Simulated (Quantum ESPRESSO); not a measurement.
# BP (F-43m): zone-centre phonons

Aim: the zone-centre modes of BP (F-43m).

Main program and level: Quantum ESPRESSO 7.5; DFT LDA, scalar-relativistic, plane waves, JTH PAW pseudopotentials.

**Measured values to reproduce.**

“Thermal expansion coefficients of high thermal conducting BAs and BP materials” (2019, arxiv:1906.04101) reports for BP, zinc blende, by single-crystal XRD (Mo K-alpha) (metal-flux-grown single crystal, 100 K): lattice constant a (cubic a at 100 K) 4.5383 ± 0.0008 Å.

For BP, zinc blende (synthetic BP; powder or crystal not specified, 300 K), “Boron phosphide under pressure: in situ study by Raman scattering and X-ray diffraction” (2015, arxiv:1505.05714) gives, by Raman scattering, 514.5 nm, backscattering: Raman mode (TO at Gamma (T2), ambient spectrum) 794 cm⁻¹ [very weak band; the pressure fit in the same paper quotes about 797 cm-1].

Most raw output is cut from this account.

**1. Set-up**

It takes space group F-43m (No. 216, cubic). The conventional cell has a = 4.538 Å, b = 4.538 Å, c = 4.538 Å, α = 90.00°, β = 90.00°, γ = 90.00°. B has 4 P at 1.97 Å nearest. Nearest to P lie 4 B at 1.97 Å. Farther neighbours are not listed.

Structure file:

```
B P
1.0
    -2.26900    0.00000    2.26900
     0.00000    2.26900    2.26900
    -2.26900    2.26900    0.00000
B P
1 1
Direct
  0.00000 0.00000 0.00000
  0.25000 0.25000 0.25000
```

**2. A first look**

A cheap run with smearing and empty bands tells whether the crystal has a gap, which decides between fixed occupations and smearing later on.

Input file probe.in:

```
&control
   calculation = 'scf'
   prefix = 'x'
   outdir = './tmp'
   pseudo_dir = './pseudo'
   tprnfor = .true.
   tstress = .true.
   verbosity = 'high'
/
&system
   ibrav = 2
   celldm(1) = 8.57557715
   nat = 2
   ntyp = 2
   ecutwfc = 50.0
   ecutrho = 400.0
   occupations = 'smearing'
   smearing = 'gaussian'
   degauss = 0.01
/
&electrons
   conv_thr = 1.0d-07
   mixing_beta = 0.7
   electron_maxstep = 100
/
ATOMIC_SPECIES
 B      10.8100  B.upf
 P      30.9738  P.upf
ATOMIC_POSITIONS crystal
 B      0.000000000   0.000000000   0.000000000
 P      0.250000000   0.250000000   0.250000000
K_POINTS automatic
 6 6 6 0 0 0
```

Launch:

```bash
$ OMP_NUM_THREADS=1 mpirun -n 4 pw.x -nk 4 -in probe.in > probe.out
```

Elapsed: 1.6 s, on 4 MPI ranks of Arm Neoverse V1, shared host; 6 s of CPU time.

Numbers from this step:

| Property | Result |
| --- | --- |
| volume per atom | 11.68 Å³ |
| pressure | -5.236 GPa |
| gap on the k-mesh | 1.299 eV |

A gap of 1.3 eV opens on this mesh, so the crystal is taken as an insulator; the start stands at -5.2 GPa.

**3. Relaxing the cell and atoms**

The relaxation runs at a cutoff a fifth above that of the response, since stress converges more slowly with the basis than frequencies do. Forces and stress are brought to rest with tight thresholds.

Input file relax.in:

```
&control
   calculation = 'vc-relax'
   prefix = 'x'
   outdir = './tmp'
   pseudo_dir = './pseudo'
   tprnfor = .true.
   tstress = .true.
   forc_conv_thr = 2.0d-05
   etot_conv_thr = 1.0d-07
   nstep = 40
/
&system
   ibrav = 2
   celldm(1) = 8.57557715
   nat = 2
   ntyp = 2
   ecutwfc = 60
   ecutrho = 480.0
   occupations = 'fixed'
   nbnd = 6
/
&electrons
   conv_thr = 1.0d-11
   mixing_beta = 0.7
   electron_maxstep = 100
/
&ions
/
&cell
   press_conv_thr = 0.2
/
ATOMIC_SPECIES
 B      10.8100  B.upf
 P      30.9738  P.upf
ATOMIC_POSITIONS crystal
 B      0.000000000   0.000000000   0.000000000
 P      0.250000000   0.250000000   0.250000000
K_POINTS automatic
 10 10 10 0 0 0
```

Launch:

```bash
$ OMP_NUM_THREADS=1 mpirun -n 4 pw.x -nk 4 -in relax.in > relax.out
```

It took 9.7 s on 4 MPI ranks; 38 s of CPU time.

Relaxation path:

```tsv
step	energy less that of the first step (eV)	largest force (eV/Å)	pressure (GPa)	volume (Å³)
1	0.0000	0.0000	-5.33	23.36
2	-0.0123	0.0000	-0.85	22.73
3	-0.0126	0.0000	0.04	22.62
4	-0.0126	0.0000	0.00	22.62
5	-0.0125	0.0000	0.00	22.62
```

```tsv
conventional cell, symmetrised	before	after	change
a (Å)	4.538	4.490	-1.1 %
b (Å)	4.538	4.490	-1.1 %
c (Å)	4.538	4.490	-1.1 %
volume (Å³/atom)	11.68	11.31	-3.2 %
```

Final coordinates:

```cif
data_structure
_symmetry_space_group_name_H-M 'P 1'
_symmetry_Int_Tables_number 1
_cell_length_a 3.1746
_cell_length_b 3.1746
_cell_length_c 3.1746
_cell_angle_alpha 60.000
_cell_angle_beta 60.000
_cell_angle_gamma 60.000
_cell_volume 22.62
loop_
_atom_site_label
_atom_site_type_symbol
_atom_site_fract_x
_atom_site_fract_y
_atom_site_fract_z
_atom_site_occupancy
B1 B 0.00000 0.00000 0.00000 1
P2 P 0.25000 0.25000 0.25000 1
```

The last row of the table of steps is pw.x's closing run on a basis chosen anew for the final cell, so its energy can jump.

Read from the output:

- volume per atom: 11.31 Å³
- pressure: -0.002 GPa
- gap on the k-mesh: 1.151 eV

The volume changes by -3.2 % from the cell with which this run began.

**4. Ground state**

Perturbation theory inherits every error of the wavefunctions, so the threshold is set near the limit of the arithmetic. With a gap, occupations are fixed, which also allows the response to an electric field.

Input file scf.in:

```
&control
   calculation = 'scf'
   prefix = 'x'
   outdir = './tmp'
   pseudo_dir = './pseudo'
   tprnfor = .true.
   tstress = .true.
/
&system
   ibrav = 2
   celldm(1) = 8.48412445
   nat = 2
   ntyp = 2
   ecutwfc = 50.0
   ecutrho = 400.0
   occupations = 'fixed'
   nbnd = 6
/
&electrons
   conv_thr = 1.0d-12
   mixing_beta = 0.7
   electron_maxstep = 100
/
ATOMIC_SPECIES
 B      10.8100  B.upf
 P      30.9738  P.upf
ATOMIC_POSITIONS crystal
 B      0.000000000   0.000000000   0.000000000
 P      0.250000000   0.250000000   0.250000000
K_POINTS automatic
 12 12 12 0 0 0
```

Launch:

```bash
$ OMP_NUM_THREADS=1 mpirun -n 4 pw.x -nk 4 -in scf.in > scf.out
```

Elapsed: 3.4 s, on 4 MPI ranks.

This step gave:

```yaml
pressure: -0.033 GPa
gap_on_the_k_mesh: 1.145 eV
```

The cell stands at -0.033 GPa, close enough for phonons.

**5. Linear response at Γ**

At q = 0 one unit cell holds all displacements; symmetry groups them into irreducible representations that are solved one by one. The response to a field gives ε∞ and the Born charges, which polar modes need.

Input file ph.in:

```
phonons
&inputph
   prefix = 'x'
   outdir = './tmp'
   fildyn = 'g.dyn'
   tr2_ph = 1.0d-18
   epsil = .true.
/
0.000000000000 0.000000000000 0.000000000000
```

Launch:

```bash
$ OMP_NUM_THREADS=1 mpirun -n 4 ph.x -nk 4 -in ph.in > ph.out
```

It took 34 s on 4 MPI ranks.

Numbers from this step:

* miss of the charge sum rule: 0.003770 e
* largest acoustic frequency at the zone centre before the sum rule: -0.33 cm⁻¹
* highest optical zone-centre mode (no LO-TO term): 821.4 cm⁻¹
* lowest optical zone-centre mode: 821.4 cm⁻¹
* mean high-frequency dielectric constant: 9.214
* largest Born charge in size (third of the trace): 0.6332 e

Born charge (rows field, columns displacement), before the sum rule (e), principal values of the symmetric part by kind of site:

```tsv
atom	atoms with these values	low	middle	high	mean
B1	1	-0.6332	-0.6332	-0.6332	-0.6332
P2	1	0.6295	0.6295	0.6295	0.6295
```

In full for B1:

```
-0.6332  0.0000  0.0000
 0.0000 -0.6332  0.0000
 0.0000  0.0000 -0.6332
```

High-frequency dielectric tensor:

```
9.21 0.00 0.00
0.00 9.21 0.00
0.00 0.00 9.21
```

The acoustic modes at Γ come out as far as 0.3 cm⁻¹ from zero, where they should vanish, a small numerical error; the Born charges miss their sum rule by 0.0038 e, which is good.

**6. Zone-centre analysis**

A rigid shift of the crystal must cost nothing, but grids and finite bases break this; the acoustic sum rule is imposed before the matrix is diagonalised again. With Born charges the intensities follow, and the static dielectric tensor.

Input file dynmat.in:

```
&input
   fildyn = 'g.dyn'
   asr = 'simple'
   fileig = 'dynmat.eig'
   lperm = .true.
/
```

Launch:

```bash
$ dynmat.x -in dynmat.in > dynmat.out
```

Elapsed: 0.45 s, on 1 thread.

Read from the output:

| Item | Value |
| --- | --- |
| mean static dielectric constant | 9.375 |

Unit eigenvectors of the mass-weighted matrix after the sum rule; no LO-TO term. Modes at Γ, with each element's share of the kinetic energy:

```tsv
mode	frequency (cm⁻¹)	symmetry	B %	P %
1	0.0	acoustic	26	74
2	0.0	acoustic	26	74
3	0.0	acoustic	26	74
4	821.4	T2	74	26
5	821.4	T2	74	26
6	821.4	T2	74	26
```

Displacements in mode 5 (821.4 cm⁻¹), the largest set to 1:
```
B1   0.00  0.00  1.00
P2   0.00  0.00 -0.35
```

Degenerate modes summed, no LO-TO term. Infrared lines, with heights relative to the strongest:

```tsv
position (cm⁻¹)	lines merged	label	IR intensity, relative
821	3	T2	100
```

Static dielectric tensor (ions relaxed, fixed cell):

```
9.37 0.00 0.00
0.00 9.37 0.00
0.00 0.00 9.37
```

The rule moves no optical mode by more than 0.1 cm⁻¹.

**7. The LO-TO splitting (1 0 0)**

A longitudinal polar mode sets up a macroscopic field that stiffens it; the term hangs on the direction from which q goes to zero.

Input file dynmat.in:

```
&input
   fildyn = 'g.dyn'
   asr = 'simple'
   fileig = 'dynmat.eig'
   q(1) = 1.0
   q(2) = 0.0
   q(3) = 0.0
/
```

Launch:

```bash
$ dynmat.x -in dynmat.in > dynmat.out
```

Wall time 0.45 s (1 thread).

Read from the output:

```yaml
highest_mode_moved_by_the_lo_to_term: 828.5 cm⁻¹
```

Zone-centre frequencies as printed; negative means imaginary. Modes:

```tsv
mode	frequency (cm⁻¹)
1	0
2	0
3	0
4	821.4
5	821.4
6	828.5
```

The field moves one mode, from 821 to 828 cm⁻¹; the others stay.

**8. What came out**

```
space group after relaxation                                           : F-43m
volume per atom                                                        : 11.3 Å³
gap on the k-mesh                                                      : 1.14 eV
highest optical zone-centre mode (no LO-TO term)                       : 821.4 cm⁻¹
highest mode moved by the LO-TO term                                   : 828.5 cm⁻¹
mean high-frequency dielectric constant                                : 9.21
largest Born charge in size (third of the trace)                       : 0.633 e
mean static dielectric constant                                        : 9.37
imaginary optical modes at the zone centre (no q mesh in this session) : none
```

In words: At the LDA level the optical modes of BP (F-43m) at the zone centre (no LO-TO term) lie at 821 cm⁻¹. Along the directions run, the highest mode that the macroscopic field moves lies at 828 cm⁻¹. Lattice motion raises the mean dielectric constant from 9.214 to 9.375. The Lyddane-Sachs-Teller relation holds: (ωLO/ωTO)² is 1.02 and ε₀/ε∞ is 1.02. These are harmonic frequencies at zero temperature: anharmonic shifts and linewidths and thermal expansion are left out.

Computed beside measured:

| quantity | measured | LDA JTH, Quantum ESPRESSO |
| --- | --- | --- |
| lattice constant a (Å) | 4.5383 | 4.490 (-1.1 %) |
| Raman mode, TO at Gamma (T2), ambient … (cm⁻¹) | 794 | 821 (+3.5 %) |

Measured values from arxiv:1906.04101 (2019) and arxiv:1505.05714 (2015).

**Verdict.** The lattice constant a is off by -1.1 %: fair agreement. The Raman mode is off by +3.5 %: fair agreement. The grades are ours: good and fair within 0.7 and 1.5 % for the lattice constant a and 3 and 7 % for the Raman mode. Zero-point motion and thermal expansion (measured at up to 300 K) are not in the computed lattice constants and Raman mode.

[Host names and launcher messages were left out of these logs when they were recorded.]

[Logs are printed without paths, hosts, clocks, repeated set-up lines and the standing remarks that a program may print on its own settings, such as how far it seeks lower states.]

[Hosts, paths, dates, database ids (printed as entryN), source tags and the programs' standing remarks are cut or masked in the printed files.]
